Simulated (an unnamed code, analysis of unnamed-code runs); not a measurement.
**V_S (site 1) (+1) in a 56-atom cell of SrAl2S4 (Cccm)**

How does the lattice of SrAl2S4 (Cccm) respond to V_S (site 1) at charge +1, and which states lie at the filling edge? The model is a cell of 56 host atoms with 1 S taken out.

Calculated with the unnamed code; plane-wave PAW DFT, PBEsol; relaxation and single points of a defect supercell at fixed charge in a uniform background.

**1. The starting structure**

The cell holds 55 atoms: 8 Sr, 16 Al and 31 S. Cell: a = 14.695 Å, b = 11.978 Å, c = 11.937 Å, α = 75.8°, β = 52.2°, γ = 52.0°. It derives from SrAl2S4 (space group Cccm). Nearest the centre at fractional (0.324, 0.676, 0.591): Al13 at 2.25 Å, Al10 at 2.29 Å, Sr6 at 3.07 Å, Sr2 at 3.07 Å, S29 at 3.27 Å, S28 at 3.42 Å, S30 at 3.63 Å, Al12 at 3.71 Å. The cell carries charge +1.

Screening for the image-charge correction: ε∞ = (5.15, 4.65, 4.64), ε0 = (9.32, 8.46, 7.92), from a response run on this crystal (DFPT, PBEsol) at that run's own cell.

The cell's shortest repeat is 11.8 Å.

Spin is on, and the cell's moment is fixed at 1 μB.

**2. Geometry, PBEsol**

Random displacements of about 0.05 Å break the site symmetry at the start, so that the relaxation can reach a distorted minimum if there is one. Forces are taken at the zone centre alone. The cell holds 1 electron fewer than the neutral one, with a uniform background that keeps it neutral on the whole. The electron count is odd, so at least one spin is unpaired; this run locks the moment at 1 μB.

File qp1_M1.relax_smeared/input.yaml:

```yaml
crystal:
  lattice:
    - [0.0, 10.36681709, 10.41477452]
    - [5.91708563, 0.0, 10.41477452]
    - [5.91708563, 10.36681709, 0.0]
  atoms:
    - { symbol: Sr, position: [0.375, 0.875, 0.125] }
    - { symbol: Sr, position: [0.375, 0.875, 0.625] }
    - { symbol: Sr, position: [0.875, 0.375, 0.125] }
    - { symbol: Sr, position: [0.875, 0.375, 0.625] }
    - { symbol: Sr, position: [0.125, 0.625, 0.375] }
    - { symbol: Sr, position: [0.125, 0.625, 0.875] }
    - { symbol: Sr, position: [0.625, 0.125, 0.375] }
    - { symbol: Sr, position: [0.625, 0.125, 0.875] }
    - { symbol: Al, position: [0.11860939, 0.88139061, 0.11981368] }
    - { symbol: Al, position: [0.11860939, 0.88139061, 0.61981368] }
    - { symbol: Al, position: [0.61860939, 0.38139061, 0.11981368] }
    - { symbol: Al, position: [0.61860939, 0.38139061, 0.61981368] }
    - { symbol: Al, position: [0.38139061, 0.61860939, 0.38018632] }
    - { symbol: Al, position: [0.38139061, 0.61860939, 0.88018632] }
    - { symbol: Al, position: [0.88139061, 0.11860939, 0.38018632] }
    - { symbol: Al, position: [0.88139061, 0.11860939, 0.88018632] }
    - { symbol: Al, position: [0.36981368, 0.13018632, 0.36860939] }
    - { symbol: Al, position: [0.36981368, 0.13018632, 0.86860939] }
    - { symbol: Al, position: [0.86981368, 0.63018632, 0.36860939] }
    - { symbol: Al, position: [0.86981368, 0.63018632, 0.86860939] }
    - { symbol: Al, position: [0.13018632, 0.36981368, 0.13139061] }
    - { symbol: Al, position: [0.13018632, 0.36981368, 0.63139061] }
    - { symbol: Al, position: [0.63018632, 0.86981368, 0.13139061] }
    - { symbol: Al, position: [0.63018632, 0.86981368, 0.63139061] }
    - { symbol: S, position: [0.32363615, 0.67636385, 0.09106717] }
    - { symbol: S, position: [0.32363615, 0.67636385, 0.59106717] }
    - { symbol: S, position: [0.82363615, 0.17636385, 0.09106717] }
    - { symbol: S, position: [0.82363615, 0.17636385, 0.59106717] }
    - { symbol: S, position: [0.17636385, 0.82363615, 0.40893283] }
    - { symbol: S, position: [0.17636385, 0.82363615, 0.90893283] }
    - { symbol: S, position: [0.67636385, 0.32363615, 0.40893283] }
    - { symbol: S, position: [0.67636385, 0.32363615, 0.90893283] }
    - { symbol: S, position: [0.34106717, 0.15893283, 0.07363615] }
    - { symbol: S, position: [0.34106717, 0.15893283, 0.57363615] }
    - { symbol: S, position: [0.84106717, 0.65893283, 0.07363615] }
    - { symbol: S, position: [0.84106717, 0.65893283, 0.57363615] }
    - { symbol: S, position: [0.15893283, 0.34106717, 0.42636385] }
    - { symbol: S, position: [0.15893283, 0.34106717, 0.92636385] }
    - { symbol: S, position: [0.65893283, 0.84106717, 0.42636385] }
    - { symbol: S, position: [0.65893283, 0.84106717, 0.92636385] }
    - { symbol: S, position: [0.41743096, 0.91743096, 0.33256904] }
    - { symbol: S, position: [0.41743096, 0.91743096, 0.83256904] }
    - { symbol: S, position: [0.91743096, 0.41743096, 0.33256904] }
    - { symbol: S, position: [0.91743096, 0.41743096, 0.83256904] }
    - { symbol: S, position: [0.08256904, 0.08256904, 0.16743096] }
    - { symbol: S, position: [0.08256904, 0.08256904, 0.66743096] }
    - { symbol: S, position: [0.58256904, 0.58256904, 0.16743096] }
    - { symbol: S, position: [0.58256904, 0.58256904, 0.66743096] }
    - { symbol: S, position: [0.08256904, 0.58256904, 0.16743096] }
    - { symbol: S, position: [0.08256904, 0.58256904, 0.66743096] }
    - { symbol: S, position: [0.58256904, 0.08256904, 0.16743096] }
    - { symbol: S, position: [0.58256904, 0.08256904, 0.66743096] }
    - { symbol: S, position: [0.41743096, 0.41743096, 0.33256904] }
    - { symbol: S, position: [0.41743096, 0.41743096, 0.83256904] }
    - { symbol: S, position: [0.91743096, 0.91743096, 0.33256904] }
    - { symbol: S, position: [0.91743096, 0.91743096, 0.83256904] }
  supercell: [1, 1, 1]
  defects: [{ vacancy: 25 }]
total_charge: 1
basis:
  ecutwfc: 420
  xc_grid: 2
hamiltonian:
  xc: pbesol
kpoints:
  mp_grid: { grid: [1, 1, 1] }
magnetization:
  spin_polarized: true
  initial_magnetization: 1
  spin_locking: { lock_magnetization: hard }
scf:
  occupations: { method: fermi_dirac, width: 0.01 }
  max_iter: 60
output:
  forces: true
  charged_corrections: { epsilon: [5.15, 4.65, 4.64], static_epsilon: [9.32, 8.46, 7.92] }
relax:
  f_tol: 0.01
  max_steps: 80
  random_displacement: { amplitude: 0.05, seed: 2541 }
checkpoint:
  write: "../qp1_M1.relax_smeared.run"
  compress: false
  write_wavefunctions: true
  write_every: 100000
```

Started as:

```
> dft run input.yaml --threads 4 --pin off --max-ram 7536MiB --backend cpu --events-out ev --progress --plain --runs-dir out
```

Numbers of over 12 decimals in the logs are rounded to 6 here.

The program printed:

```text
[... repeated set-up lines and file paths are left out, and long positions are rounded to six places ...]
Engine: dft, aarch64-unknown-linux-gnu
Pseudopotentials: kind: paw
Pseudopotential: Sr, paw, valence charge 10, recommended cutoff 420 eV (normal), Sr.paw
Pseudopotential: Al, paw, valence charge 3, recommended cutoff 420 eV (normal), Al.paw
Pseudopotential: S, paw, valence charge 6, recommended cutoff 420 eV (normal), S.paw
Functional definition: PBEsol
  exchange = pbesol_x
  correlation = pbesol_c
Crystal: 55 atoms, lattice volume = 1277.713 Å³
Basis set: ecut = 420 eV, 24919 PW (Γ), exchange–correlation on 200×162×160 points (8 copies of the dense FFT grid, shifted against one another)
Bands: 212, of which v1, the nominal top of the filled ones, is band 157 counted from 1 (156 counted from 0)
Symmetry: 1 space group operations
k-points: 1
Non-local potential: Sr, projectors of the file, l = 0: 3, l = 1: 2, l = 2: 2
Non-local potential: Al, projectors of the file, l = 0: 2, l = 1: 2, l = 2: 1
Non-local potential: S, projectors of the file, l = 0: 2, l = 1: 2, l = 2: 2
PAW form: soft (Blöchl's): semilocal exchange-correlation on the pseudo side does not see the compensation charge
PAW frozen core: Sr, regenerated for the run's functional, and the local potential with it (the file was generated under x = pbe(κ = 0.804, μ = 0.219515), c = pbe(β = 0.066725))
PAW frozen core: Al, regenerated for the run's functional, and the local potential with it (the file was generated under x = pbe(κ = 0.804, μ = 0.219515), c = pbe(β = 0.066725))
PAW frozen core: S, regenerated for the run's functional, and the local potential with it (the file was generated under x = pbe(κ = 0.804, μ = 0.219515), c = pbe(β = 0.066725))
PAW one-centre angular grid: Sr, 110 points (default); XC on 64 Gauss nodes
PAW one-centre angular grid: Al, 110 points (default); XC on 64 Gauss nodes
PAW one-centre angular grid: S, 110 points (default); XC on 64 Gauss nodes
Initial density: superposition of atomic densities (chi_scale 0.1, normalization cell, long waves kept (reshape's long-wave potential 0.10 eV rms))
Starting moments: Σ|m| = 1 μB on 55 of 55 sites
Initial wavefunctions: pseudopotential atomic-orbital guess
Functional: x = pbesol(κ = 0.804, μ = 0.123457), c = pbesol(β = 0.046)
SCF iter   1: F=—  HF=-63857.842635 eV  |F-HF|=—  |Δ(HF+E_count)|=         —  Δρ=1.92e-2 (↑1.86e-2 ↓1.92e-2)  dr2=3.14e1  dr2_m=4.22e-2  M=1.000 μB ∫|m|=1.014 μB  β_m=0.30  ethr=3.10e-3  ⟨swp⟩=9.0  Hψ=2484  notcnv=0  defer=48
preconditioner: auto → Resta (q_TF=auto, 2.158 Å⁻¹)  ε∞=4.2  [insulator: Δε(μ)=1.401 eV  Ē_g=9.148 eV  σ=0.010 eV  W_gap=1.00  n_scr=192 (ndim 8)  ℏωp=16.4 eV  f_vac=0.000  D(μ)=0.00/eV (n_scr^D=0)  ε∞_Penn≈4.2]
spin=Collinear: Resta preconditioning applied to the charge; magnetization (m = ρ↑ − ρ↓) channel mixes plain (no charge-response kernel on spin).
SCF iter   2: F=—  HF=-63851.946593 eV  |F-HF|=—  |Δ(HF+E_count)|=    5.90e0  Δρ=1.37e-2 (↑1.33e-2 ↓1.37e-2)  dr2=1.63e1  dr2_m=2.50e-2  M=1.000 μB ∫|m|=1.017 μB  β_m=0.65  ethr=3.10e-3  ⟨swp⟩=4.0  Hψ=799  notcnv=0  defer=100
SCF iter   3: F=—  HF=-63845.847885 eV  |F-HF|=—  |Δ(HF+E_count)|=    6.10e0  Δρ=2.26e-3 (↑2.26e-3 ↓2.25e-3)  dr2=3.12e-1  dr2_m=5.56e-4  M=1.000 μB ∫|m|=1.048 μB  β_m=0.82  ethr=3.10e-3  ⟨swp⟩=4.0  Hψ=668  notcnv=0  defer=100
SCF iter   4: F=—  HF=-63845.888375 eV  |F-HF|=—  |Δ(HF+E_count)|=   4.05e-2  Δρ=4.66e-4 (↑4.66e-4 ↓4.46e-4)  dr2=2.04e-2  dr2_m=2.33e-5  M=1.000 μB ∫|m|=1.056 μB  β_m=0.91  ethr=9.98e-5  ⟨swp⟩=4.0  Hψ=674  notcnv=0  defer=99
SCF iter   5: F=—  HF=-63845.905540 eV  |F-HF|=—  |Δ(HF+E_count)|=   1.72e-2  Δρ=1.55e-4 (↑1.54e-4 ↓1.55e-4)  dr2=3.33e-3  dr2_m=1.89e-6  M=1.000 μB ∫|m|=1.054 μB  β_m=0.96  ethr=6.51e-6  ⟨swp⟩=4.0  Hψ=544  notcnv=0  defer=99
SCF iter   6: F=—  HF=-63845.911101 eV  |F-HF|=—  |Δ(HF+E_count)|=   5.56e-3  Δρ=6.69e-5 (↑6.58e-5 ↓6.69e-5)  dr2=5.37e-4  dr2_m=4.02e-7  M=1.000 μB ∫|m|=1.053 μB  β_m=0.98  ethr=1.06e-6  ⟨swp⟩=3.5  Hψ=620  notcnv=0  defer=99
SCF iter   7: F=—  HF=-63845.913146 eV  |F-HF|=—  |Δ(HF+E_count)|=   2.05e-3  Δρ=2.04e-5 (↑2.02e-5 ↓2.04e-5)  dr2=4.41e-5  dr2_m=9.13e-8  M=1.000 μB ∫|m|=1.053 μB  β_m=0.99  ethr=1.72e-7  ⟨swp⟩=3.0  Hψ=714  notcnv=0  defer=99
SCF iter   8: F=—  HF=-63845.913234 eV  |F-HF|=—  |Δ(HF+E_count)|=   8.78e-5  Δρ=7.67e-6 (↑7.11e-6 ↓7.67e-6)  dr2=5.50e-6  dr2_m=1.29e-8  M=1.000 μB ∫|m|=1.053 μB  β_m=0.97  ethr=1.41e-8  ⟨swp⟩=2.0  Hψ=600  notcnv=0  defer=99
SCF iter   9: F=-63845.913239 eV  HF=-63845.913239 eV  |F-HF|=1.23e-7  |Δ(HF+E_count)|=   5.30e-6  Δρ=2.09e-6 (↑2.09e-6 ↓2.03e-6)  dr2=4.13e-7  dr2_m=1.65e-9  M=1.000 μB ∫|m|=1.053 μB  ethr=7.99e-10  ⟨swp⟩=4.0  Hψ=1352  notcnv=0
SCF 1 converged in 9 iterations: F = -63845.913239 eV  dr2 = 4.13e-7
  greatest PAW one-centre occupation: 0.986 electrons in one spin orbital (limit 2), on the Sr atom at site 6 (counted from 0), in its partial waves of l = 0
relax step   1: F+E_penalty+E_count = -63845.91323916 eV  Δ(F+E_penalty+E_count) = +0.000e0 eV  max|allowed force component| = 1.086e0 eV/Å  Δτ_max = 0.0000 Å  (9 SCF iters, dr2 threshold 2.50e-6 eV, accepted)
[... the SCF cycles and remarks between the steps are left out from here to the last step ...]
relax step   2: F+E_penalty+E_count = -63846.54165026 eV  Δ(F+E_penalty+E_count) = -6.284e-1 eV  max|allowed force component| = 5.482e-1 eV/Å  Δτ_max = 0.1949 Å  (6 SCF iters, dr2 threshold 7.37e-5 eV, accepted)
relax step   3: F+E_penalty+E_count = -63846.69273031 eV  Δ(F+E_penalty+E_count) = -1.511e-1 eV  max|allowed force component| = 1.053e-1 eV/Å  Δτ_max = 0.1468 Å  (6 SCF iters, dr2 threshold 1.88e-5 eV, accepted)
relax step   4: F+E_penalty+E_count = -63846.69885845 eV  Δ(F+E_penalty+E_count) = -6.128e-3 eV  max|allowed force component| = 6.328e-2 eV/Å  Δτ_max = 0.0439 Å  (6 SCF iters, dr2 threshold 6.93e-7 eV, accepted)
relax step   5: F+E_penalty+E_count = -63846.70127865 eV  Δ(F+E_penalty+E_count) = -2.420e-3 eV  max|allowed force component| = 2.154e-2 eV/Å  Δτ_max = 0.0165 Å  (6 SCF iters, dr2 threshold 2.50e-7 eV, accepted)
relax step   6: F+E_penalty+E_count = -63846.70234572 eV  Δ(F+E_penalty+E_count) = -1.067e-3 eV  max|allowed force component| = 2.379e-2 eV/Å  Δτ_max = 0.0423 Å  (7 SCF iters, accepted)
relax step   7: F+E_penalty+E_count = -63846.70804293 eV  Δ(F+E_penalty+E_count) = -5.697e-3 eV  max|allowed force component| = 1.001e-1 eV/Å  Δτ_max = 0.1314 Å  (8 SCF iters, accepted)
relax step   8: F+E_penalty+E_count = -63846.74312535 eV  Δ(F+E_penalty+E_count) = -3.508e-2 eV  max|allowed force component| = 2.864e-1 eV/Å  Δτ_max = 0.1986 Å  (6 SCF iters, dr2 threshold 1.00e-5 eV, accepted)
relax step   9: F+E_penalty+E_count = -63846.82060698 eV  Δ(F+E_penalty+E_count) = -7.748e-2 eV  max|allowed force component| = 3.543e-1 eV/Å  Δτ_max = 0.1940 Å  (5 SCF iters, dr2 threshold 8.20e-5 eV, accepted)
relax step  10: F+E_penalty+E_count = -63846.88751735 eV  Δ(F+E_penalty+E_count) = -6.691e-2 eV  max|allowed force component| = 2.204e-1 eV/Å  Δτ_max = 0.1950 Å  (5 SCF iters, dr2 threshold 1.00e-4 eV, accepted)
relax step  11: F+E_penalty+E_count = -63846.90499954 eV  Δ(F+E_penalty+E_count) = -1.748e-2 eV  max|allowed force component| = 1.411e-1 eV/Å  Δτ_max = 0.0601 Å  (5 SCF iters, dr2 threshold 1.88e-5 eV, accepted)
relax step  12: F+E_penalty+E_count = -63846.90932342 eV  Δ(F+E_penalty+E_count) = -4.324e-3 eV  max|allowed force component| = 6.147e-2 eV/Å  Δτ_max = 0.0297 Å  (5 SCF iters, dr2 threshold 7.70e-6 eV, accepted)
relax step  13: F+E_penalty+E_count = -63846.90978149 eV  Δ(F+E_penalty+E_count) = -4.581e-4 eV  max|allowed force component| = 1.220e-2 eV/Å  Δτ_max = 0.0079 Å  (5 SCF iters, dr2 threshold 7.17e-7 eV, accepted)
SCF iter   1: F=—  HF=-63846.908844 eV  |F-HF|=—  |Δ(HF+E_count)|=         —  Δρ=6.40e-5 (↑6.30e-5 ↓6.40e-5)  dr2=2.98e-4  dr2_m=1.44e-7  M=1.000 μB ∫|m|=1.045 μB  β_m=0.30  ethr=1.06e-6  ⟨swp⟩=5.0  Hψ=952  notcnv=0  defer=102
SCF iter   2: F=—  HF=-63846.908815 eV  |F-HF|=—  |Δ(HF+E_count)|=   2.94e-5  Δρ=4.52e-5 (↑4.45e-5 ↓4.52e-5)  dr2=1.35e-4  dr2_m=7.95e-8  M=1.000 μB ∫|m|=1.045 μB  β_m=0.61  ethr=9.52e-8  ⟨swp⟩=2.0  Hψ=490  notcnv=0  defer=102
SCF iter   3: F=—  HF=-63846.908774 eV  |F-HF|=—  |Δ(HF+E_count)|=   4.06e-5  Δρ=8.05e-6 (↑8.05e-6 ↓7.94e-6)  dr2=2.51e-6  dr2_m=6.26e-9  M=1.000 μB ∫|m|=1.045 μB  β_m=0.70  ethr=4.30e-8  ⟨swp⟩=2.0  Hψ=618  notcnv=0  defer=102
SCF iter   4: F=—  HF=-63846.909943 eV  |F-HF|=—  |Δ(HF+E_count)|=   1.17e-3  Δρ=1.96e-6 (↑1.96e-6 ↓1.94e-6)  dr2=2.48e-7  dr2_m=9.68e-10  M=1.000 μB ∫|m|=1.045 μB  β_m=0.76  ethr=8.02e-10  ⟨swp⟩=2.0  Hψ=635  notcnv=0  defer=102
SCF iter   5: F=-63846.909943 eV  HF=-63846.909943 eV  |F-HF|=1.72e-8  |Δ(HF+E_count)|=   8.25e-8  Δρ=5.57e-7 (↑5.57e-7 ↓5.47e-7)  dr2=2.13e-8  dr2_m=9.92e-11  M=1.000 μB ∫|m|=1.045 μB  ethr=3.19e-11  ⟨swp⟩=4.0  Hψ=1201  notcnv=0
SCF 14 converged in 5 iterations: F = -63846.909943 eV  dr2 = 2.13e-8
relax step  14: F+E_penalty+E_count = -63846.90994285 eV  Δ(F+E_penalty+E_count) = -1.614e-4 eV  max|allowed force component| = 6.147e-3 eV/Å  Δτ_max = 0.0044 Å  (5 SCF iters, accepted)
NSCF: frozen V_eff on 1 k-points
the band table was solved once a step of the walk had ended and its energy, with any forces and stress, was formed, with the checks that follow a solve (2181 applications of the Hamiltonian). They found nothing against the state; [...]
SCF converged after 5 iterations
Magnetization: 1.0000 μB (157.0000 up, 156.0000 down)
Absolute magnetization: 1.0470 μB (∫|ρ↑−ρ↓|, with the PAW one-centre terms)
Spin contamination: 0.0023 ħ² per cell (⟨S²⟩ above its minimum at these occupations)
Per-site moments (μB) at R_I (Å): [(0.000721161, 1.256198), (0.00454057, 1.235657), (0.000308286, 1.261892), [... 52 left out ...]
Free energy (F): -63846.909943 eV
Harris-Foulkes:  -63846.909943 eV  (|F-HF|=1.72e-8)
Internal energy: -63846.909943 eV  (E = F + TS)
E sigma→0 (E₀):  -63846.909943 eV
Fermi energy:    6.191626 (↑ 6.711203, ↓ 5.550485) eV
--- Per-component energies (eV) ---
  E_band       = -1025.231041
  E_kinetic    = 5661.068984
  E_local      = -10492.024576  (includes V_loc(G=0)·N_el)
  E_nonlocal   = 2671.484077
  E_hartree    = 3080.714229
  E_xc         = -4993.796045
  E_vxc        = -4480.655895  (∫ρ·V_xc dr)
  E_paw        = -46542.431543  (= ΣΔE_a)
  E_vpaw       = -546.533762  (= ΣTr[D̂ρ^β])
  E_aug_tail   = -0.000001  (compensation charges beyond the density's cutoff)
  E_ewald      = -13235.226499
  E_core_change = 3.301432  (= ΣΔE_core)
  E_smearing   = -0.000000  (= −TS)
  E_closure    = -0.000000  (closes the sum)
  E_deformation_potential = 12.107046  (in the stress; not in F)
  Σ components = -63846.909943   (vs F -63846.909943, Δ=0.00e0)
--- Forces (eV/Å), atoms counted from 1 ---
  atom   1  Sr     0.00115042    -0.00059915    -0.00107854
  atom   2  Sr     0.00011315     0.00108732    -0.00014767
  [... 3 atoms left out ...]
  atom   6  Sr     0.00096540     0.00097475    -0.00073253
  [... 3 atoms left out ...]
  atom  10  Al    -0.00614712    -0.00407992    -0.00026100
  [... 1 atom left out ...]
  atom  12  Al     0.00606712     0.00092222     0.00020989
  atom  13  Al     0.00017466    -0.00032737     0.00025274
  [... 14 atoms left out ...]
  atom  28  S     -0.00084611     0.00236908    -0.00041281
  atom  29  S      0.00022568    -0.00446907     0.00006845
  atom  30  S      0.00020684     0.00519355     0.00008859
  [... 14 atoms left out ...]
  atom  45  S     -0.00217148    -0.00036609    -0.00566289
  [... 9 atoms left out ...]
  atom  55  S     -0.00291054    -0.00033923     0.00583296
  max |Σ_I F_I| component: 2.12e-5 eV/Å
--- Charged-cell corrections in eV (Makov–Payne, q = +1.000 e, ε = [9.320, 8.460, 7.920]) ---
  F (periodic)     = -63846.909943  (uncorrected; the corrections below are reported, never added to it)
  E_corr1          = +0.223219  (monopole, q²α_M/2ε̄L, of the cell on which ε is isotropic)
  F Makov-Payne    = -63846.686724  (F + E_corr1; no measured alignment; for a localised charge, not one spread in a band: unchecked)
  no potential alignment in this run, which stands beside a crystal: run the host's input off dft write-host-input, and read the two finished runs by dft place-levels (neither reads a slab, a wire or a sheet, whose cell leaves a vacuum)
--- Band table (eV) ---
  k-point 0 ↑: bands = ["-29.4241", "-29.4237", "-29.1444", "-29.1442", [... 204 left out ...] "10.4404", "10.5090", "10.5315", "10.5526"]
  k-point 0 ↓: bands = ["-29.4207", "-29.4203", "-29.1441", "-29.1439", [... 204 left out ...] "10.4509", "10.5185", "10.5614", "10.5764"]
--- Relaxed structure (14 steps of the walk, 14 accepted, 0 SCFs on fresh bases) ---
  F+E_penalty+E_count = -63846.90994285 eV   max|allowed force component| = 6.147e-3 eV/Å
  atoms:
    - { symbol: Sr, position: [0.381504, 0.868426, 0.121103] }
    - { symbol: Sr, position: [0.374534, 0.880950, 0.624834] }
    [... 3 atoms left out ...]
    - { symbol: Sr, position: [0.119552, 0.625835, 0.879812] }
    [... 3 atoms left out ...]
    - { symbol: Al, position: [0.028717, 0.971703, 0.610603] }
    [... 1 atom left out ...]
    - { symbol: Al, position: [0.623703, 0.376708, 0.618884] }
    - { symbol: Al, position: [0.383622, 0.616782, 0.398156] }
    [... 14 atoms left out ...]
    - { symbol: S, position: [0.185456, 0.814962, 0.405054] }
    - { symbol: S, position: [0.184844, 0.815571, 0.896107] }
    - { symbol: S, position: [0.685059, 0.315342, 0.409317] }
    [... 14 atoms left out ...]
    - { symbol: S, position: [0.074321, 0.089693, 0.665297] }
    [... 9 atoms left out ...]
    - { symbol: S, position: [0.910719, 0.926116, 0.828903] }
```

The job ended after 2.2 min (4 threads of Arm Neoverse V2, shared host; peak memory 2 GiB).

Step by step:

| step | energy less that of the first step (eV) | largest force component (eV/Å) |
| --- | --- | --- |
| 1 | 0.0000 | 1.0858 |
| 2 | -0.6284 | 0.5482 |
| 3 | -0.7795 | 0.1053 |
| 4 | -0.7856 | 0.0633 |
| 5 | -0.7880 | 0.0215 |
| 6 | -0.7891 | 0.0238 |
| 7 | -0.7948 | 0.1001 |
| 8 | -0.8299 | 0.2864 |
| 9 | -0.9074 | 0.3543 |
| 10 | -0.9743 | 0.2204 |
| 11 | -0.9918 | 0.1411 |
| 12 | -0.9961 | 0.0615 |
| 13 | -0.9965 | 0.0122 |
| 14 | -0.9967 | 0.0061 |

The atoms that moved most (Å, from the sites as typed, ahead of the random displacement, the mean shift of all atoms taken out):

| atom | dx | dy | dz | length |
| --- | --- | --- | --- | --- |
| Al10 | 0.480 | -1.027 | 0.000 | 1.134 |
| Al13 | 0.096 | 0.210 | 0.000 | 0.230 |
| S27 | -0.152 | 0.090 | 0.000 | 0.176 |
| Al15 | -0.134 | 0.006 | 0.000 | 0.134 |
| S29 | -0.123 | -0.045 | 0.000 | 0.131 |
| Sr4 | 0.101 | 0.027 | 0.073 | 0.128 |
| Sr8 | 0.101 | 0.027 | -0.073 | 0.127 |
| S55 | 0.030 | -0.107 | 0.016 | 0.113 |

The largest force component ends at 0.0061 eV/Å, within the tolerance of 0.01 eV/Å. The energy fell by 1.00 eV, counted from the randomly displaced start.

The atoms nearest to the centre after the run:

| atom | distance (Å) |
| --- | --- |
| Al13 | 2.033 |
| Sr6 | 3.129 |
| Sr2 | 3.137 |
| S29 | 3.143 |
| S28 | 3.373 |
| Al10 | 3.409 |
| S30 | 3.713 |
| Al12 | 3.760 |
| S55 | 3.809 |
| S45 | 3.812 |

(Part 1 of 2 ends here.)

[Logs are printed without paths, hosts, clocks, repeated set-up lines and the standing remarks that a program may print on its own settings, such as how far it seeks lower states.]

[Hosts, paths, dates, database ids (printed as entryN), source tags and the programs' standing remarks are cut or masked in the printed files.]

[A defect's name tells the site on which it was built; relaxed atoms can leave that site.]

[For some hosts the program warned that the k-mesh of the response run may be too coarse for force constants and the static dielectric constant; such warnings are not shown here.]
